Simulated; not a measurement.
## Ba_B (0) in a 54-atom cell of BP (F-43m)

One charge state (0) of a substitutional impurity in BP (F-43m), run in a cell of 54 host atoms with 1 B taken out and 1 Ba put in.

Method: plane-wave PAW DFT, r2SCAN; relaxation and single points of a defect supercell.

**1. Starting point**

The cell holds 54 atoms: 26 B, 27 P and 1 Ba. Its edges and angles: a = 9.623 Å, b = 9.623 Å, c = 9.623 Å, α = 60.0°, β = 60.0°, γ = 60.0°. It derives from BP (space group F-43m). Nearest the centre at fractional (0.667, 0.333, 0.667): Ba47 at 0.00 Å, P22 at 1.96 Å, P40 at 1.96 Å, P24 at 1.96 Å, P28 at 1.96 Å, B41 at 3.21 Å, B35 at 3.21 Å, B29 at 3.21 Å.

Known beforehand: the electronic dielectric constant, 9.31, and the static one, 9.42, computed on the host (DFPT, PBEsol, on the r2SCAN cell), and a cell off the functional's own equilibrium shifts the ionic part.

The cell's shortest repeat is 9.6 Å.

The run is spin-polarised, with the moment locked to 1 μB.

**2. Geometry, r2SCAN**

Random displacements of about 0.05 Å break the site symmetry at the start, so that the relaxation can reach a distorted minimum if there is one. Forces are taken on a 2×2×2 shifted mesh. The electron count is odd, so at least one spin is unpaired; this run locks the moment at 1 μB.

q0_M1.relax/input.yaml

```yaml
crystal:
  lattice:
    - [0.0, 6.80455623, 6.80455623]
    - [6.80455623, 0.0, 6.80455623]
    - [6.80455623, 6.80455623, 0.0]
  atoms:
    - { symbol: B, position: [0.0, 0.0, 0.0] }
    - { symbol: P, position: [0.25, 0.25, 0.25] }
    - { symbol: B, position: [0.0, 0.0, 0.33333333] }
    - { symbol: P, position: [0.25, 0.25, 0.58333333] }
    - { symbol: B, position: [0.0, 0.0, 0.66666667] }
    - { symbol: P, position: [0.25, 0.25, 0.91666667] }
    - { symbol: B, position: [0.0, 0.33333333, 0.0] }
    - { symbol: P, position: [0.25, 0.58333333, 0.25] }
    - { symbol: B, position: [0.0, 0.33333333, 0.33333333] }
    - { symbol: P, position: [0.25, 0.58333333, 0.58333333] }
    - { symbol: B, position: [0.0, 0.33333333, 0.66666667] }
    - { symbol: P, position: [0.25, 0.58333333, 0.91666667] }
    - { symbol: B, position: [0.0, 0.66666667, 0.0] }
    - { symbol: P, position: [0.25, 0.91666667, 0.25] }
    - { symbol: B, position: [0.0, 0.66666667, 0.33333333] }
    - { symbol: P, position: [0.25, 0.91666667, 0.58333333] }
    - { symbol: B, position: [0.0, 0.66666667, 0.66666667] }
    - { symbol: P, position: [0.25, 0.91666667, 0.91666667] }
    - { symbol: B, position: [0.33333333, 0.0, 0.0] }
    - { symbol: P, position: [0.58333333, 0.25, 0.25] }
    - { symbol: B, position: [0.33333333, 0.0, 0.33333333] }
    - { symbol: P, position: [0.58333333, 0.25, 0.58333333] }
    - { symbol: B, position: [0.33333333, 0.0, 0.66666667] }
    - { symbol: P, position: [0.58333333, 0.25, 0.91666667] }
    - { symbol: B, position: [0.33333333, 0.33333333, 0.0] }
    - { symbol: P, position: [0.58333333, 0.58333333, 0.25] }
    - { symbol: B, position: [0.33333333, 0.33333333, 0.33333333] }
    - { symbol: P, position: [0.58333333, 0.58333333, 0.58333333] }
    - { symbol: B, position: [0.33333333, 0.33333333, 0.66666667] }
    - { symbol: P, position: [0.58333333, 0.58333333, 0.91666667] }
    - { symbol: B, position: [0.33333333, 0.66666667, 0.0] }
    - { symbol: P, position: [0.58333333, 0.91666667, 0.25] }
    - { symbol: B, position: [0.33333333, 0.66666667, 0.33333333] }
    - { symbol: P, position: [0.58333333, 0.91666667, 0.58333333] }
    - { symbol: B, position: [0.33333333, 0.66666667, 0.66666667] }
    - { symbol: P, position: [0.58333333, 0.91666667, 0.91666667] }
    - { symbol: B, position: [0.66666667, 0.0, 0.0] }
    - { symbol: P, position: [0.91666667, 0.25, 0.25] }
    - { symbol: B, position: [0.66666667, 0.0, 0.33333333] }
    - { symbol: P, position: [0.91666667, 0.25, 0.58333333] }
    - { symbol: B, position: [0.66666667, 0.0, 0.66666667] }
    - { symbol: P, position: [0.91666667, 0.25, 0.91666667] }
    - { symbol: B, position: [0.66666667, 0.33333333, 0.0] }
    - { symbol: P, position: [0.91666667, 0.58333333, 0.25] }
    - { symbol: B, position: [0.66666667, 0.33333333, 0.33333333] }
    - { symbol: P, position: [0.91666667, 0.58333333, 0.58333333] }
    - { symbol: Ba, position: [0.66666667, 0.33333333, 0.66666667] }
    - { symbol: P, position: [0.91666667, 0.58333333, 0.91666667] }
    - { symbol: B, position: [0.66666667, 0.66666667, 0.0] }
    - { symbol: P, position: [0.91666667, 0.91666667, 0.25] }
    - { symbol: B, position: [0.66666667, 0.66666667, 0.33333333] }
    - { symbol: P, position: [0.91666667, 0.91666667, 0.58333333] }
    - { symbol: B, position: [0.66666667, 0.66666667, 0.66666667] }
    - { symbol: P, position: [0.91666667, 0.91666667, 0.91666667] }
  host:
    repeats: [3, 3, 3]
    atoms:
      - { symbol: B, position: [0.0, 0.0, 0.0] }
      - { symbol: P, position: [0.75, 0.75, 0.75] }
basis:
  ecutwfc: 500
  xc_grid: 2
hamiltonian:
  xc: r2scan
  pseudopotentials: { kind: paw, paw: { folder: soft_1 } }
kpoints:
  mp_grid: { grid: [2, 2, 2], shift: [0.5, 0.5, 0.5] }
magnetization:
  spin_polarized: true
  initial_magnetization: 1
  spin_locking: { lock_magnetization: hard }
scf:
  occupations: { method: fixed }
  max_iter: 80
output:
  forces: true
  charged_corrections:
    epsilon: 9.31
    static_epsilon: 9.42
    defect_position: [0.666667, 0.333333, 0.666667]
relax:
  f_tol: 0.02
  max_steps: 80
  random_displacement: { amplitude: 0.05, seed: 4103 }
checkpoint:
  write: "../q0_M1.relax.run"
  compress: false
  write_wavefunctions: true
  write_every: 100000
```

On the command line:

```bash
$ dft run input.yaml --threads 4 --pin off --max-ram 7536MiB --backend cpu --events-out ev --progress --plain --runs-dir out
```

Numbers of over 12 decimals in the logs are rounded to 6 here.

What it wrote:

```text
[... repeated set-up lines and file paths are left out, and long positions are rounded to six places ...]
Warning: This run holds its total moment fixed (magnetization.spin_locking.lock_magnetization: hard) and mixes its density by anderson or broyden (scf.mixing.algorithm, typed or taken by auto). [...]
Engine: dft, x86_64-unknown-linux-gnu
Pseudopotentials: kind: paw
Pseudopotential: B, paw, valence charge 3, recommended cutoff 500 eV (meta_gga), soft_1/B.paw
Pseudopotential: P, paw, valence charge 5, recommended cutoff 500 eV (meta_gga), soft_1/P.paw
Pseudopotential: Ba, paw, valence charge 10, recommended cutoff 500 eV (meta_gga), soft_1/Ba.paw
Functional definition: r2SCAN
  parameter k0 = 0.174
  parameter k1 = 0.065
  parameter a1 = 4.9479
  exchange = r2scan_x(k0 = k0, k1 = k1, a1 = a1)
  correlation = r2scan_c
Crystal: 54 atoms, lattice volume = 630.129 Å³
Basis set: ecut = 500 eV, 16049 PW (Γ), exchange–correlation on 144×144×144 points (8 copies of the dense FFT grid, shifted against one another)
Bands: 166, of which v1, the nominal top of the filled ones, is band 112 counted from 1 (111 counted from 0)
Symmetry: 1 space group operations
k-points: 4 of 8 (time reversal used)
Non-local potential: B, projectors of the file, l = 0: 2, l = 1: 2, l = 2: 1
Non-local potential: P, projectors of the file, l = 0: 2, l = 1: 2, l = 2: 1
Non-local potential: Ba, projectors of the file, l = 0: 3, l = 1: 2, l = 2: 2, l = 3: 2
PAW form: soft (Blöchl's): semilocal exchange-correlation on the pseudo side does not see the compensation charge
PAW frozen core: B, regenerated for the run's functional (the file was generated under x = pbe(κ = 0.804, μ = 0.219515), c = pbe(β = 0.066725))
PAW frozen core: P, regenerated for the run's functional (the file was generated under x = pbe(κ = 0.804, μ = 0.219515), c = pbe(β = 0.066725))
PAW frozen core: Ba, regenerated for the run's functional (the file was generated under x = pbe(κ = 0.804, μ = 0.219515), c = pbe(β = 0.066725))
PAW one-centre angular grid: B, 302 points (default); XC on 223 of its mesh's 2233 points in the sphere
PAW one-centre angular grid: P, 302 points (default); XC on 160 Gauss nodes
PAW one-centre angular grid: Ba, 302 points (default); XC on 160 Gauss nodes
Initial density: superposition of atomic densities (chi_scale 0.1, normalization cell, long waves kept (reshape's long-wave potential 0.09 eV rms))
Starting moments: Σ|m| = 1 μB on 54 of 54 sites
Initial wavefunctions: pseudopotential atomic-orbital guess
Functional: x = r2scan, c = r2scan; τ floored in thin density (d = 2e-4 eV/Å³)
SCF iter   1: F=—  HF=-30550.101943 eV  |F-HF|=—  |Δ(HF+E_count)|=         —  Δρ=4.90e-2 (↑4.90e-2 ↓4.79e-2)  dr2=1.84e2  dr2_τ=1.70e0  dr2_m=7.04e-3  M=1.000 μB ∫|m|=1.000 μB  β_m=1.20  ethr=3.10e-3  ⟨swp⟩=5.8  Hψ=5874  notcnv=0  defer=416
preconditioner: auto → Resta (q_TF=auto, 2.295 Å⁻¹)  ε∞=4.8  [insulator: Δε(μ)=0.019 eV  Ē_g=11.114 eV  n_scr=136 (ndim 8)  ℏωp=21.7 eV  f_vac=0.000  ε∞_Penn≈4.8]
spin=Collinear: Resta preconditioning applied to the charge; magnetization (m = ρ↑ − ρ↓) channel mixes plain (no charge-response kernel on spin).
SCF iter   2: F=—  HF=-30530.023739 eV  |F-HF|=—  |Δ(HF+E_count)|=    2.01e1  Δρ=3.07e-2 (↑3.05e-2 ↓3.07e-2)  dr2=2.69e1  dr2_τ=2.26e-1  dr2_m=1.34e-2  M=1.000 μB ∫|m|=1.053 μB  β_m=1.20  ethr=3.10e-3  ⟨swp⟩=4.9  Hψ=3048  notcnv=0  defer=416  κ⁻¹=1.0e0(r=1)
SCF iter   3: F=—  HF=-30527.832704 eV  |F-HF|=—  |Δ(HF+E_count)|=    2.19e0  Δρ=1.98e-2 (↑1.97e-2 ↓1.98e-2)  dr2=1.01e1  dr2_τ=3.03e-2  dr2_m=1.81e-3  M=1.000 μB ∫|m|=1.103 μB  β_m=1.20  ethr=3.10e-3  ⟨swp⟩=4.0  Hψ=2622  notcnv=0  defer=416  κ⁻¹=2.9e-2(r=2)
SCF iter   4: F=—  HF=-30526.537864 eV  |F-HF|=—  |Δ(HF+E_count)|=    1.29e0  Δρ=6.24e-3 (↑6.24e-3 ↓6.20e-3)  dr2=1.01e0  dr2_τ=3.76e-3  dr2_m=1.78e-3  M=1.000 μB ∫|m|=1.247 μB  β_m=1.20  ethr=3.10e-3  ⟨swp⟩=3.1  Hψ=1612  notcnv=0  defer=418  κ⁻¹=2.6e-3(r=3)
SCF iter   5: F=—  HF=-30526.532043 eV  |F-HF|=—  |Δ(HF+E_count)|=   5.82e-3  Δρ=2.99e-3 (↑2.99e-3 ↓2.98e-3)  dr2=2.63e-1  dr2_τ=7.27e-4  dr2_m=1.99e-4  M=1.000 μB ∫|m|=1.166 μB  β_m=1.20  ethr=4.55e-4  ⟨swp⟩=2.5  Hψ=1439  notcnv=0  defer=420  κ⁻¹=7.1e-4(r=4)
SCF iter   6: F=—  HF=-30526.530917 eV  |F-HF|=—  |Δ(HF+E_count)|=   1.13e-3  Δρ=9.35e-4 (↑9.14e-4 ↓9.35e-4)  dr2=2.90e-2  dr2_τ=3.40e-4  dr2_m=1.75e-4  M=1.000 μB ∫|m|=1.103 μB  β_m=1.20  ethr=1.18e-4  ⟨swp⟩=4.0  Hψ=2365  notcnv=0  defer=420  κ⁻¹=5.2e-5(r=5)
SCF iter   7: F=—  HF=-30526.531891 eV  |F-HF|=—  |Δ(HF+E_count)|=   9.73e-4  Δρ=4.96e-4 (↑4.96e-4 ↓4.90e-4)  dr2=3.73e-3  dr2_τ=6.95e-5  dr2_m=3.56e-5  M=1.000 μB ∫|m|=1.132 μB  β_m=1.20  ethr=1.30e-5  ⟨swp⟩=3.9  Hψ=1901  notcnv=0  defer=420  κ⁻¹=1.7e-5(r=6)
SCF iter   8: F=—  HF=-30526.533362 eV  |F-HF|=—  |Δ(HF+E_count)|=   1.47e-3  Δρ=2.88e-4 (↑2.84e-4 ↓2.88e-4)  dr2=1.07e-3  dr2_τ=2.68e-5  dr2_m=5.09e-6  M=1.000 μB ∫|m|=1.136 μB  β_m=1.20  ethr=1.67e-6  ⟨swp⟩=2.0  Hψ=2224  notcnv=0  defer=420  κ⁻¹=3.0e-6(r=7)
SCF iter   9: F=—  HF=-30526.533933 eV  |F-HF|=—  |Δ(HF+E_count)|=   5.71e-4  Δρ=8.80e-5 (↑8.80e-5 ↓8.41e-5)  dr2=9.45e-5  dr2_τ=1.67e-6  dr2_m=2.56e-6  M=1.000 μB ∫|m|=1.133 μB  β_m=1.20  ethr=4.81e-7  ⟨swp⟩=2.0  Hψ=1834  notcnv=0  defer=420  κ⁻¹=5.9e-7(r=8)
SCF iter  10: F=—  HF=-30526.534005 eV  |F-HF|=—  |Δ(HF+E_count)|=   7.16e-5  Δρ=2.70e-5 (↑2.70e-5 ↓2.52e-5)  dr2=1.39e-5  dr2_τ=1.76e-7  dr2_m=3.84e-7  M=1.000 μB ∫|m|=1.134 μB  β_m=1.20  ethr=4.24e-8  ⟨swp⟩=2.6  Hψ=1843  notcnv=0  defer=420  κ⁻¹=9.2e-7(r=8)
SCF iter  11: F=—  HF=-30526.534006 eV  |F-HF|=—  |Δ(HF+E_count)|=   1.05e-6  Δρ=1.29e-5 (↑1.22e-5 ↓1.29e-5)  dr2=3.13e-6  dr2_τ=5.11e-8  dr2_m=5.48e-8  M=1.000 μB ∫|m|=1.134 μB  β_m=1.20  ethr=4.48e-9  ⟨swp⟩=5.0  Hψ=3944  notcnv=0  κ⁻¹=2.4e-7(r=8)
SCF iter  12: F=-30526.534005 eV  HF=-30526.534005 eV  |F-HF|=5.19e-8  |Δ(HF+E_count)|=   3.41e-7  Δρ=4.60e-6 (↑4.60e-6 ↓4.39e-6)  dr2=3.54e-7  dr2_τ=1.55e-8  dr2_m=1.67e-8  M=1.000 μB ∫|m|=1.134 μB  ethr=1.40e-9  ⟨swp⟩=4.2  Hψ=3180  notcnv=0
SCF 1 converged in 12 iterations: F = -30526.534005 eV  dr2 = 3.54e-7
  greatest PAW one-centre occupation: 0.946 electrons in one spin orbital (limit 2), on the Ba atom at site 46 (counted from 0), in its partial waves of l = 0
relax step   1: F+E_penalty+E_count = -30526.53400518 eV  Δ(F+E_penalty+E_count) = +0.000e0 eV  max|allowed force component| = 1.235e1 eV/Å  Δτ_max = 0.0000 Å  (12 SCF iters, dr2 threshold 1.00e-5 eV, accepted)
[... the SCF cycles and remarks between the steps are left out from here to the last step ...]
[...]
SCF iter   1: F=—  HF=-30549.326586 eV  |F-HF|=—  |Δ(HF+E_count)|=         —  Δρ=9.25e-5 (↑8.90e-5 ↓9.25e-5)  dr2=3.81e-4  dr2_τ=4.07e-5  dr2_m=4.29e-6  M=1.000 μB ∫|m|=1.122 μB  β_m=1.20  ethr=1.74e-6  ⟨swp⟩=5.0  Hψ=2700  notcnv=0  defer=420
SCF iter   2: F=—  HF=-30549.326736 eV  |F-HF|=—  |Δ(HF+E_count)|=   1.50e-4  Δρ=6.28e-5 (↑6.28e-5 ↓6.19e-5)  dr2=1.52e-4  dr2_τ=2.99e-7  dr2_m=1.24e-7  M=1.000 μB ∫|m|=1.122 μB  β_m=1.20  ethr=1.71e-7  ⟨swp⟩=2.0  Hψ=2284  notcnv=0  defer=420  κ⁻¹=1.0e0(r=1)
SCF iter   3: F=—  HF=-30549.326721 eV  |F-HF|=—  |Δ(HF+E_count)|=   1.51e-5  Δρ=3.32e-5 (↑3.18e-5 ↓3.32e-5)  dr2=2.21e-5  dr2_τ=8.25e-8  dr2_m=1.76e-7  M=1.000 μB ∫|m|=1.122 μB  β_m=1.20  ethr=6.82e-8  ⟨swp⟩=2.5  Hψ=1600  notcnv=0  defer=417  κ⁻¹=1.5e-1(r=2)
SCF iter   4: F=—  HF=-30549.326508 eV  |F-HF|=—  |Δ(HF+E_count)|=   2.13e-4  Δρ=2.13e-5 (↑1.91e-5 ↓2.13e-5)  dr2=8.99e-6  dr2_τ=2.57e-8  dr2_m=5.35e-8  M=1.000 μB ∫|m|=1.122 μB  β_m=1.20  ethr=9.90e-9  ⟨swp⟩=2.6  Hψ=1801  notcnv=0  defer=413  κ⁻¹=6.7e-3(r=3)
SCF iter   5: F=—  HF=-30549.326508 eV  |F-HF|=—  |Δ(HF+E_count)|=   6.45e-7  Δρ=6.82e-6 (↑6.82e-6 ↓5.96e-6)  dr2=8.63e-7  dr2_τ=7.35e-9  dr2_m=8.98e-8  M=1.000 μB ∫|m|=1.122 μB  β_m=1.20  ethr=4.03e-9  ⟨swp⟩=2.5  Hψ=1864  notcnv=0  defer=413  κ⁻¹=1.1e-3(r=4)
SCF iter   6: F=—  HF=-30549.326509 eV  |F-HF|=—  |Δ(HF+E_count)|=   4.24e-7  Δρ=3.22e-6 (↑2.98e-6 ↓3.22e-6)  dr2=2.79e-7  dr2_τ=1.80e-9  dr2_m=1.15e-8  M=1.000 μB ∫|m|=1.122 μB  β_m=1.20  ethr=3.87e-10  ⟨swp⟩=2.6  Hψ=1869  notcnv=0  defer=413  κ⁻¹=4.4e-4(r=5)
SCF iter   7: F=—  HF=-30549.326509 eV  |F-HF|=—  |Δ(HF+E_count)|=   5.99e-8  Δρ=2.06e-6 (↑1.90e-6 ↓2.06e-6)  dr2=1.19e-7  dr2_τ=4.75e-10  dr2_m=1.17e-9  M=1.000 μB ∫|m|=1.122 μB  β_m=1.20  ethr=4.48e-11  ⟨swp⟩=5.0  Hψ=3705  notcnv=0  κ⁻¹=1.9e-4(r=6)
SCF iter   8: F=—  HF=-30549.326509 eV  |F-HF|=—  |Δ(HF+E_count)|=   2.28e-8  Δρ=7.20e-7 (↑7.20e-7 ↓6.87e-7)  dr2=9.72e-9  dr2_τ=9.02e-11  dr2_m=6.66e-10  M=1.000 μB ∫|m|=1.122 μB  β_m=1.20  ethr=4.48e-11  ⟨swp⟩=4.9  Hψ=3599  notcnv=0  κ⁻¹=1.7e-5(r=7)
SCF iter   9: F=-30549.326509 eV  HF=-30549.326509 eV  |F-HF|=8.95e-10  |Δ(HF+E_count)|=   4.37e-9  Δρ=4.84e-7 (↑4.72e-7 ↓4.84e-7)  dr2=4.57e-9  dr2_τ=3.73e-11  dr2_m=7.87e-11  M=1.000 μB ∫|m|=1.122 μB  ethr=4.36e-12  ⟨swp⟩=4.0  Hψ=3164  notcnv=0
SCF 20 converged in 9 iterations: F = -30549.326509 eV  dr2 = 4.57e-9
relax step  20: F+E_penalty+E_count = -30549.32650899 eV  Δ(F+E_penalty+E_count) = -2.081e-4 eV  max|allowed force component| = 6.152e-3 eV/Å  Δτ_max = 0.0050 Å  (9 SCF iters, accepted)
NSCF: frozen V_eff on 4 k-points
the band table was solved once a step of the walk had ended and its energy, with any forces and stress, was formed, with the checks that follow a solve (7870 applications of the Hamiltonian). They found nothing against the state; [...]
iter 1 solved again at ethr=2.05e-12 eV; its pass at ethr=3.10e-3 eV (dr2=4.56e-9 eV) is discarded
SCF iter   1: F=—  HF=-30549.326509 eV  |F-HF|=—  |Δ(HF+E_count)|=         —  Δρ=4.84e-7 (↑4.72e-7 ↓4.84e-7)  dr2=4.56e-9  dr2_τ=3.73e-11  dr2_m=8.00e-11  M=1.000 μB ∫|m|=1.122 μB  β_m=1.20  ethr=2.05e-12  ⟨swp⟩=2.1  Hψ=4574  notcnv=0
SCF iter   2: F=-30549.326509 eV  HF=-30549.326509 eV  |F-HF|=5.09e-10  |Δ(HF+E_count)|=   1.02e-9  Δρ=3.61e-7 (↑3.50e-7 ↓3.61e-7)  dr2=2.67e-9  dr2_τ=1.76e-11  dr2_m=1.60e-11  M=1.000 μB ∫|m|=1.122 μB  ethr=2.04e-12  ⟨swp⟩=2.4  Hψ=2255  notcnv=0
SCF 21 converged in 2 iterations: F = -30549.326509 eV  dr2 = 2.67e-9
NSCF: frozen V_eff on 4 k-points
the band table was solved once a step of the walk had ended and its energy, with any forces and stress, was formed, with the checks that follow a solve (4881 applications of the Hamiltonian). They found nothing against the state; [...]
SCF converged after 2 iterations
Stability not checked: this state was not tested for a lower state beside it, because the mixer in use, unlike msr1, does not test its closes by its own steps (another_mixer; see scf.mixing.algorithm and scf.lower_state_search)
Magnetization: 1.0000 μB (112.0000 up, 111.0000 down)
Absolute magnetization: 1.1250 μB (∫|ρ↑−ρ↓|, with the PAW one-centre terms)
Spin contamination: 0.0077 ħ² per cell (⟨S²⟩ above its minimum at these occupations)
Per-site moments (μB) at R_I (Å): [(0.00149302, 0.808846), (0.0047298, 0.788252), (0.000605965, 0.807342), [... 51 left out ...]
Free energy (F): -30549.326509 eV
Harris-Foulkes:  -30549.326509 eV  (|F-HF|=5.09e-10)
Internal energy: -30549.326509 eV  (E = F + TS)
E sigma→0 (E₀):  -30549.326509 eV
Fermi energy:    10.481015 (↑ 10.547347, ↓ 10.368728) eV
--- Per-component energies (eV) ---
  E_band       = 589.867956
  E_kinetic    = 3416.376886
  E_local      = -1772.088874  (includes V_loc(G=0)·N_el)
  E_nonlocal   = 1140.636727
  E_hartree    = 523.655614
  E_xc         = -2907.812769
  E_vxc        = -3063.409348  (∫ρ·V_xc dr)
  E_paw        = -22580.004194  (= ΣΔE_a)
  E_vpaw       = -318.817810  (= ΣTr[D̂ρ^β])
  E_aug_tail   = 0.000006  (compensation charges beyond the density's cutoff)
  E_vtau       = 139.859102  (kinetic-family band-sum trace: ∫τ·v_τ [+ j·A + Jᵃ·Aᵃ] dr)
  E_ewald      = -8367.228084
  E_core_change = -2.861819  (= ΣΔE_core)
  E_smearing   = -0.000000  (= −TS)
  E_closure    = 0.000000  (closes the sum)
  Σ components = -30549.326509   (vs F -30549.326509, Δ=0.00e0)
--- Forces (eV/Å), atoms counted from 1 ---
  atom   1  B     -0.00043465    -0.00027629     0.00006251
  atom   2  P      0.00028546    -0.00067666    -0.00326890
  [... 19 atoms left out ...]
  atom  22  P      0.00024208     0.00126096     0.00375290
  [... 1 atom left out ...]
  atom  24  P      0.00286913     0.00389699    -0.00149812
  atom  25  B      0.00162204    -0.00018961    -0.00085071
  [... 2 atoms left out ...]
  atom  28  P      0.00062042    -0.00186011     0.00125133
  atom  29  B      0.00279833     0.00098395     0.00151567
  [... 5 atoms left out ...]
  atom  35  B      0.00070442     0.00011755     0.00127197
  [... 4 atoms left out ...]
  atom  40  P      0.00065327    -0.00249223     0.00055710
  atom  41  B      0.00137478     0.00226312     0.00049239
  [... 3 atoms left out ...]
  atom  45  B      0.00113054     0.00026848     0.00325489
  [... 1 atom left out ...]
  atom  47  Ba    -0.00611933    -0.00518937     0.00284991
  [... 7 atoms left out ...]
  max |Σ_I F_I| component: 1.34e-3 eV/Å
--- Band table (eV; the first three rows and the last of 8) ---
  k-point 0 ↑: bands = ["-17.4852", "-6.6210", "-5.7695", "-5.4938", [... 158 left out ...] "16.6009", "16.6802", "16.8193", "17.0205"]
  k-point 1 ↑: bands = ["-17.4852", "-6.3883", "-5.9176", "-5.6520", [... 158 left out ...] "16.1211", "16.1706", "16.2090", "16.3097"]
  [... further k-points left out ...]
--- Relaxed structure (20 steps of the walk, 18 accepted, 0 SCFs on fresh bases) ---
  F+E_penalty+E_count = -30549.32650899 eV   max|allowed force component| = 6.152e-3 eV/Å
  atoms:
    - { symbol: B, position: [-0.001053, -0.001160, 0.003191] }
    - { symbol: P, position: [0.252089, 0.250435, 0.246842] }
    [... 19 atoms left out ...]
    - { symbol: P, position: [0.542841, 0.209456, 0.554898] }
    [... 1 atom left out ...]
    - { symbol: P, position: [0.574268, 0.240863, 0.943757] }
    - { symbol: B, position: [0.331723, 0.332104, 0.003642] }
    [... 2 atoms left out ...]
    - { symbol: P, position: [0.546056, 0.683426, 0.558581] }
    - { symbol: B, position: [0.325132, 0.335042, 0.673750] }
    [... 5 atoms left out ...]
    - { symbol: B, position: [0.325285, 0.665707, 0.674004] }
    [... 4 atoms left out ...]
    - { symbol: P, position: [1.017029, 0.212598, 0.558499] }
    - { symbol: B, position: [0.668438, -0.008258, 0.673751] }
    [... 3 atoms left out ...]
    - { symbol: B, position: [0.664831, 0.331406, 0.327995] }
    [... 1 atom left out ...]
    - { symbol: Ba, position: [0.687601, 0.354031, 0.595602] }
    [... 7 atoms left out ...]
```

The job ended after 7.6 min (4 threads of Intel Xeon 6975P-C (Granite Rapids), shared host; peak memory 3.7 GiB).

Relaxation path:

```csv
step,energy less that of the first step (eV),largest force component (eV/Å)
1,0.0000,12.3494
2,-11.9271,7.1248
3,-18.5024,3.7824
4,-21.3485,2.2059
5,-22.2406,1.1615
6,-22.5947,0.5759
7,-22.6005,0.3465
8,-22.6342,0.0893
9,-22.6353,0.0493
10,-22.6359,0.0430
11,-22.6182,0.3343
12,-22.6386,0.0659
13,-22.6494,0.1673
14,-22.6551,0.2832
15,-22.7606,0.2065
16,-22.7507,0.3398
17,-22.7903,0.0735
18,-22.7921,0.0266
19,-22.7923,0.0262
20,-22.7925,0.0062
```

Relaxation steps 11, 16 were tried and not accepted.

The atoms that moved most (Å, from the sites as typed, ahead of the random displacement, the mean shift of all atoms taken out):

```csv
atom,dx,dy,dz,length
P22,-0.470,-0.470,-0.546,0.860
P40,-0.424,0.513,0.434,0.794
P28,0.512,-0.423,0.433,0.793
Ba47,-0.343,-0.342,0.289,0.564
P24,0.122,0.122,-0.119,0.209
B11,0.064,0.040,0.010,0.076
B53,0.040,0.064,0.010,0.076
B45,-0.050,-0.050,-0.020,0.073
```

The largest force component ends at 0.0062 eV/Å, within the tolerance of 0.02 eV/Å. The energy fell by 22.79 eV, counted from the randomly displaced start.

Neighbours of Ba47 at the end:

```csv
atom,distance (Å)
P22,2.657
P28,2.659
P40,2.659
P24,2.736
B45,2.811
B9,2.845
B51,2.845
P38,3.257
P26,3.258
B41,3.261
B29,3.262
P44,3.291
B5,3.299
B35,3.301
```

(Continued in part 2 of 2.)

[Logs are printed without paths, hosts, clocks, repeated set-up lines and the standing remarks that a program may print on its own settings, such as how far it seeks lower states.]

[Hosts, paths, dates, database ids (printed as entryN), source tags and the programs' standing remarks are cut or masked in the printed files.]

[A defect's name tells the site on which it was built; relaxed atoms can leave that site.]

[For some hosts the program warned that the k-mesh of the response run may be too coarse for force constants and the static dielectric constant; such warnings are not shown here.]
